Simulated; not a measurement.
# Charge state −1 of H_O in Li3VO4 (Pmn2_1), part 2 of 2

One charge state (−1) of a hydrogen on a lattice site in Li3VO4 (Pmn2_1), run in a cell of 64 host atoms with 1 O taken out and 1 H put in.

Plane-wave PAW DFT, PBEsol; relaxation and single points of a defect supercell at fixed charge in a uniform background.

So far: Starting point; Relaxation, PBEsol.

### Step 2. Relaxation, PBEsol (continued)

Level of this step: plane-wave PAW DFT, PBEsol; relaxation of all atoms of a defect supercell at fixed charge in a uniform background.

Step by step:

| step | energy less that of the first step (eV) | largest force component (eV/Å) |
| --- | --- | --- |
| 1 | 0.0000 | 3.7981 |
| 2 | -0.7891 | 1.8429 |
| 3 | -1.1751 | 0.2751 |
| 4 | -1.1860 | 0.2209 |
| 5 | -1.1954 | 0.1024 |
| 6 | -1.1966 | 0.0503 |
| 7 | -1.1971 | 0.0227 |
| 8 | -1.1972 | 0.0041 |

The atoms that moved most (Å, from the sites as typed, ahead of the random displacement, the mean shift of all atoms taken out):

| atom | dx | dy | dz | length |
| --- | --- | --- | --- | --- |
| Li16 | -0.021 | 0.016 | 0.141 | 0.143 |
| Li24 | 0.069 | 0.061 | -0.030 | 0.097 |
| Li10 | -0.021 | -0.062 | -0.043 | 0.078 |
| O47 | -0.048 | -0.054 | 0.016 | 0.074 |
| Li19 | 0.009 | -0.053 | 0.042 | 0.068 |
| O56 | 0.030 | 0.055 | 0.019 | 0.066 |
| Li1 | 0.039 | 0.005 | 0.036 | 0.053 |
| O61 | 0.029 | -0.029 | -0.032 | 0.052 |

The largest force component ends at 0.0041 eV/Å, within the tolerance of 0.02 eV/Å. The energy fell by 1.20 eV, counted from the randomly displaced start.

Neighbours of H52 at the end:

| atom | distance (Å) |
| --- | --- |
| V32 | 1.760 |
| Li10 | 2.015 |
| Li24 | 2.074 |
| Li16 | 2.094 |
| O61 | 2.802 |
| O56 | 2.874 |
| O47 | 2.888 |
| Li13 | 2.969 |

### Step 3. Single point

The relaxed structure is kept and the sampling changed to a 2×2×2 shifted mesh. This run also reports how far each state near the gap is spread, and the spin density at the nuclei.

The sampling is now a 2×2×2 shifted mesh.

File qm1_M2.point/input.yaml:

```yaml
crystal:
  checkpoint: "../qm1_M2.relax.run"
  host: checkpoint
total_charge: -1
basis:
  ecutwfc: 420
  xc_grid: 2
hamiltonian:
  xc: pbesol
kpoints:
  mp_grid: { grid: [2, 2, 2], shift: [0.5, 0.5, 0.5] }
magnetization:
  spin_polarized: true
  initial_magnetization: 2
  spin_locking: { lock_magnetization: hard }
scf:
  occupations: { method: fermi_dirac, width: 0.01 }
  max_iter: 80
output:
  forces: true
  eigenvalues: true
  charged_corrections:
    epsilon: [3.25, 3.13, 3.33]
    static_epsilon: [6.65, 6.29, 7.7]
    defect_position: [0.645313, 0.667659, 0.702467]
  eigenstates: { localisation: true }
  populations: true
  efg: {}
checkpoint:
  read: "../qm1_M2.relax.run"
  write: "../qm1_M2.point.run"
  compress: false
  write_wavefunctions: false
  write_every: 100000
```

The run is started by

```console
$ dft run input.yaml --threads 4 --pin off --max-ram 7536MiB --backend cpu --events-out ev --progress --plain --runs-dir out
```

Numbers of over 12 decimals in the logs are rounded to 6 here.

Log:

```text
[...]
crystal.checkpoint: the structure is that of <dir>, a `relax` run, at its step 8: its result, under pbesol at a charge of -1 e; 64 atoms read, 0 with a starting moment; crystal.structure_sha256 for this input is
[...]
Crystal: 64 atoms, lattice volume = 670.475 Å³
Basis set: ecut = 420 eV, 13091 PW (Γ), exchange–correlation on 144×144×144 points (8 copies of the dense FFT grid, shifted against one another)
Bands: 247, of which v1, the nominal top of the filled ones, is band 182 counted from 1 (181 counted from 0)
Symmetry: 1 space group operations
[...]
k-points: 4 of 8 (time reversal used)
[...]
Stability of the state it starts from, as read at its close in the collinear treatment: not read negative (Ritz values of 1 − χ₀K, real part plus size of imaginary part, from 0.86 to 1.1, by its mixing steps under no symmetry); [...]
Starting moments: Σ|m| = 2 μB on 64 of 64 sites; this step starts from the density that it was given
[...]
iter 1 solved again at ethr=4.28e-5 eV; its pass at ethr=3.10e-3 eV (dr2=1.56e-1 eV) is discarded
[...]
SCF iter  23: F=-45418.526849 eV  HF=-45418.526849 eV  |F-HF|=5.49e-9  |Δ(HF+E_count)|=  3.06e-10  Δρ=8.06e-7 (↑8.06e-7 ↓3.61e-7)  dr2=8.67e-9  dr2_m=9.58e-10  M=2.000 μB ∫|m|=2.216 μB  ethr=1.47e-11  ⟨swp⟩=2.0  Hψ=3460  notcnv=0
SCF 1 converged in 23 iterations: F = -45418.526849 eV  dr2 = 8.67e-9
[...]
SCF converged after 23 iterations
[...]
Magnetization: 2.0000 μB (183.0000 up, 181.0000 down)
Absolute magnetization: 2.2244 μB (∫|ρ↑−ρ↓|, with the PAW one-centre terms)
[...]
Per-site moments (μB) at R_I (Å): [(0.000620443, 0.780669), (0.000238948, 0.802452), (0.000309759, 0.798570), [... 61 left out ...]
Free energy (F): -45418.526849 eV
[...]
Internal energy: -45418.518959 eV  (E = F + TS)
E sigma→0 (E₀):  -45418.522904 eV
Entropy (-TS):   -0.007890 eV (-0.123 meV/atom)
Fermi energy:    7.030700 (↑ 7.030701, ↓ 5.182389) eV
[...]
--- Forces (eV/Å), atoms counted from 1 ---
  atom   1  Li     0.00507803     0.00470177     0.00037530
  atom   2  Li     0.00467126     0.00363491    -0.00741557
  [... 7 atoms left out ...]
  atom  10  Li    -0.00319878    -0.01416834     0.00655993
  [... 2 atoms left out ...]
  atom  13  Li    -0.01932169     0.00998943    -0.00724245
  [... 2 atoms left out ...]
  atom  16  Li    -0.00565442    -0.01022061    -0.00356743
  [... 7 atoms left out ...]
  atom  24  Li     0.00189312     0.00732557    -0.00555960
  [... 7 atoms left out ...]
  atom  32  V     -0.00513014     0.05594255     0.03028736
  [... 11 atoms left out ...]
  atom  44  O     -0.02260201     0.01537307     0.02546741
  [... 2 atoms left out ...]
  atom  47  O      0.01859674    -0.00140771    -0.01687460
  [... 4 atoms left out ...]
  atom  52  H     -0.01659933     0.00280305     0.00932369
  [... 3 atoms left out ...]
  atom  56  O     -0.00262590    -0.05588615    -0.03212972
  [... 4 atoms left out ...]
  atom  61  O     -0.02283187     0.00528158     0.01152595
  [... 3 atoms left out ...]
  max |Σ_I F_I| component: 1.66e-5 eV/Å
--- PAW observables at the nuclei: V_zz in 10²¹ V/m², potentials from the cell's mean, atoms counted from 1 ---
  [... 18 lines on atoms farther from the defect left out ...]
  atom  10  Li V_zz =    +0.139702   η = 0.1907   by run symmetry: allowed
            electrostatic potential = -167.293761 V   contact ρ = 93.078817 e/Å³   contact ρ_s (e/Å³): all electrons +0.022899, valence +0.022581
  [... 4 lines on atoms farther from the defect left out ...]
  atom  13  Li V_zz =    -0.086044   η = 0.7018   by run symmetry: allowed
[...]
atom  16  Li V_zz =    +0.203945   η = 0.1243   by run symmetry: allowed
[...]
atom  24  Li V_zz =    +0.158602   η = 0.0928   by run symmetry: allowed
[...]
atom  32  V  V_zz =    +2.031137   η = 0.8302   by run symmetry: allowed
[...]
atom  44  O  V_zz =    +1.562981   η = 0.3882   by run symmetry: allowed
[...]
atom  47  O  V_zz =    -0.975984   η = 0.3236   by run symmetry: allowed
[...]
atom  52  H  V_zz =    +0.631246   η = 0.1552   by run symmetry: allowed
[...]
atom  56  O  V_zz =    -0.959020   η = 0.2888   by run symmetry: allowed
[...]
atom  61  O  V_zz =    +1.766916   η = 0.6960   by run symmetry: allowed
[...]
F Makov-Payne    = n/a  (the rows are of the electrons' constant alone; dft place-levels tells what screens the charge)
[...]
--- Band table (eV; the first three rows and the last of 8) ---
[...]
[... further k-points left out ...]
--- Löwdin populations: 64 sites ---
  site symbol       q [e]    m [muB]
     0     Li      2.2688     0.0024
     1     Li      2.2664     0.0014
  [... 7 atoms left out ...]
     9     Li      2.2847     0.0086
  [... 2 atoms left out ...]
    12     Li      2.2729     0.0003
  [... 2 atoms left out ...]
    15     Li      2.2830     0.0098
  [... 7 atoms left out ...]
    23     Li      2.2818     0.0102
  [... 7 atoms left out ...]
    31      V     11.9063     1.1310
  [... 11 atoms left out ...]
    43      O      6.8447    -0.0004
  [... 2 atoms left out ...]
    46      O      6.9111     0.0175
  [... 4 atoms left out ...]
    51      H      1.3795    -0.0219
  [... 3 atoms left out ...]
    55      O      6.9104     0.0152
  [... 4 atoms left out ...]
    60      O      6.9301     0.0486
  [... 3 atoms left out ...]
  spilling = 0.006419 (of n_electrons = 364.000000)
```

It took 3.5 min on 4 threads of Arm Neoverse V1, shared host; peak memory 3.6 GiB.

Under PBEsol at a 2×2×2 shifted mesh the largest force component on this structure is 0.07 eV/Å.

States next to the filling edge at the first k-point, on the run's own zero (eigenstates.tsv). The participation number counts the atoms that a state is spread over, of 64; bands count from 0.

| spin | band | energy (eV) | occupation | participation | largest share on | share |
| --- | --- | --- | --- | --- | --- | --- |
| down | 175 | 2.850 | 1.00 | 24.0 | O46 | 0.10 |
| down | 176 | 2.860 | 1.00 | 22.5 | O50 | 0.10 |
| down | 177 | 2.870 | 1.00 | 24.1 | O49 | 0.11 |
| down | 178 | 2.915 | 1.00 | 20.6 | O56 | 0.13 |
| down | 179 | 2.951 | 1.00 | 8.8 | O61 | 0.27 |
| down | 180 | 3.210 | 1.00 | 4.8 | O61 | 0.32 |
| down | 181 | 7.159 | 0.00 | 7.9 | V27 | 0.26 |
| down | 182 | 7.176 | 0.00 | 6.7 | V27 | 0.31 |
| down | 183 | 7.184 | 0.00 | 8.7 | V31 | 0.24 |
| down | 184 | 7.199 | 0.00 | 7.5 | V31 | 0.29 |
| down | 185 | 7.236 | 0.00 | 7.6 | V27 | 0.28 |
| up | 177 | 2.865 | 1.00 | 23.5 | O49 | 0.10 |
| up | 178 | 2.885 | 1.00 | 21.9 | O61 | 0.11 |
| up | 179 | 2.905 | 1.00 | 19.8 | O56 | 0.11 |
| up | 180 | 3.202 | 1.00 | 4.9 | O61 | 0.31 |
| up | 181 | 6.927 | 1.00 | 3.8 | V32 | 0.49 |
| up | 182 | 7.014 | 0.84 | 6.0 | V32 | 0.37 |
| up | 183 | 7.070 | 0.02 | 6.7 | V31 | 0.28 |
| up | 184 | 7.077 | 0.01 | 8.3 | V27 | 0.29 |
| up | 185 | 7.088 | 0.00 | 11.1 | V31 | 0.19 |
| up | 186 | 7.099 | 0.00 | 8.9 | V31 | 0.28 |
| up | 187 | 7.150 | 0.00 | 12.4 | V27 | 0.16 |

Löwdin populations of the atoms near the centre, and their excess over far atoms of the same element, which can also hold differences between inequivalent host sites (the log counts sites from 0):

| atom | distance from the centre (Å) | electrons | excess |
| --- | --- | --- | --- |
| H52 | 0.02 | 1.379 | - |
| V32 | 1.74 | 11.906 | 0.210 |
| Li10 | 2.03 | 2.285 | 0.019 |
| Li24 | 2.08 | 2.282 | 0.016 |
| Li16 | 2.11 | 2.283 | 0.017 |
| O61 | 2.78 | 6.930 | 0.103 |
| O56 | 2.85 | 6.910 | 0.084 |
| O47 | 2.87 | 6.911 | 0.084 |

The largest moments in the atoms' spheres: V32 0.75, V25 0.11, V30 0.08, V28 0.07, V26 0.07, V31 0.07 μB.

Isotropic hyperfine couplings from the contact spin densities (Fermi contact term with core polarisation, no dipolar part), the largest:

| atom | isotope | distance from the centre (Å) | contact spin density (e/Å³) | A (MHz) |
| --- | --- | --- | --- | --- |
| V32 | 51V | 1.74 | -0.744 | -64.9 |
| H52 | 1H | 0.02 | -0.0670 | -22.2 |
| V25 | 51V | 3.70 | -0.118 | -10.3 |
| V30 | 51V | 4.85 | -0.0806 | -7.0 |
| V26 | 51V | 4.44 | -0.0748 | -6.5 |
| V28 | 51V | 4.37 | -0.0746 | -6.5 |
| V31 | 51V | 4.98 | -0.0705 | -6.1 |
| V27 | 51V | 3.77 | -0.0626 | -5.5 |
| O64 | 17O | 3.14 | 0.111 | -5.0 |
| V29 | 51V | 4.69 | -0.0453 | -4.0 |

From the caveats of place-levels on the PBEsol run of this state at a 2×2×2 shifted mesh, each cut to its opening words:

- charge −1 (2 μB): it parts from the run at its places by a charge that spreads by about 2.8 Å along one vector (1.4 Å or more is wide), by its potential at epsilon [3.25, 3.13, [...]
- charge −1 (2 μB): a band-filling correction moves a carrier to the host's band edge, which changes its energy by -0.179 eV

### Step 4. Summary of results

```yaml
charge: −1
total_moment: 2.00 μB, locked in the input
energy_gained_in_the_first_finished_relaxation_of_this_state_as_set_up: 1.20 eV, from the randomly displaced start
largest_displacement_from_the_ideal_sites: 0.14 Å
neighbours_of_h52: V 1.76, Li 2.02, Li 2.07, Li 2.09, O 2.80, O 2.87, O 2.89 Å
move_of_h52_off_its_site: 0.03 Å
states_at_the_filling_edge: filled in part
largest_moment_in_an_atom_s_sphere: 0.75 μB on V32
```

What this shows: At charge −1 the cell relaxes by 1.20 eV from its start (a figure that depends in part on that start) in its first finished relaxation; after the last one (PBEsol) atoms stand up to 0.14 Å from the ideal sites. place-levels (PBEsol) holds charge −1 at 2 μB (lowest) and 0 μB (0.22 eV over the lowest), and puts (0/−1) at 4.06 eV (with band filling) above the valence top, with a gap of 4.05 eV. The energy fell by 1.197 eV from the randomly displaced start; against the sites as typed, Li16 ends farthest off, by 0.14 Å, once the mean shift is taken out. Against a neutral run at the same places, place-levels reads the difference in charge as wide (2.81 Å where it is widest against the cell, wide from 1.42 Å); the carrier so read can be that of either run. Under PBEsol at a 2×2×2 shifted mesh, some levels at the filling edge are filled in part, under a smearing of 0.01 eV. Under PBEsol at a 2×2×2 shifted mesh, the place-levels run that reads this state adds a band-filling term of -0.18 eV, which it does where it finds carriers beyond a band edge of the host. What this leaves open: PBEsol makes the gap too small and tends to spread out bound carriers.

[Logs are printed without paths, hosts, clocks, repeated set-up lines and the standing remarks that a program may print on its own settings, such as how far it seeks lower states.]

[Hosts, paths, dates, database ids (printed as entryN), source tags and the programs' standing remarks are cut or masked in the printed files.]

[A defect's name tells the site on which it was built; relaxed atoms can leave that site.]

[For some hosts the program warned that the k-mesh of the response run may be too coarse for force constants and the static dielectric constant; such warnings are not shown here.]
